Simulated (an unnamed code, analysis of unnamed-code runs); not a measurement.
Computed results, one entry a study.

**Can an added electron hop between Mn atoms in Li2MnO3 (C2/m)?**

The cell holds 96 atoms: 32 Li, 16 Mn and 48 O. Cell: a = 11.765 Å, b = 10.274 Å, c = 11.765 Å, α = 127.4°, β = 87.1°, γ = 126.5°. It derives from Li2MnO3 (space group C2/m). Nearest the centre at fractional (0.125, 0.125, 0.250): O87 at 1.26 Å, O67 at 1.37 Å, Mn33 at 1.41 Å, Mn41 at 1.43 Å, O89 at 2.45 Å, Li1 at 2.45 Å, O57 at 2.45 Å, Li3 at 2.46 Å. The cell carries charge −1.

| Property | Result |
| --- | --- |
| method | plane-wave PAW DFT, PBEsol+U; relaxation of all atoms of a supercell at fixed charge in a uniform background; PAW set soft_1 (and 3 further levels or steps) |
| program | unnamed code and analysis of the unnamed code runs 0.2.0 |
| settings of one run | cutoff 420 eV, 1×1×1 k-mesh, smearing width 0.01 eV, sites (40, 32), host order ferromagnetic, high spin, PAW set soft 1, cell from the host's, relaxed in a run of its own, Hubbard terms Mn d U_eff 5 eV |
| cost | 14 runs, 6.7 min in all on 8 threads of Arm Neoverse V2, shared host (the runs of this entry) |
| notes | The cell carries charge −1 in a uniform background. The run is spin-polarised, with a total moment of 49.00 μB a cell (absolute 58.36). One k-point samples the zone, so gaps and level spacings can miss the band edges. A straight line need not be the lowest path, so the true barrier at this U can be lower, or higher if the ends can still break their symmetry. The magnetic order was assumed and need not be the ground state. The total moment is locked, so a carrier of the other spin direction was not tried. |
| barrier forward | 0.19 eV |
| barrier backward | 0.19 eV |
| distance of the two sites without the carrier | 2.84 Å |
| carrier at the midpoint | shared |

On this line the electron must cross 0.19 eV to hop 2.84 Å; both ends have the same energy within 0.005 eV. At the midpoint the lowest state found shares the carrier between both sites, and no finished start kept it on one. That fits an adiabatic hop but does not prove it, since self-interaction left by this U favours sharing too.

[Hosts, paths, dates, database ids (printed as entryN), source tags and the programs' standing remarks are cut or masked in the printed files.]
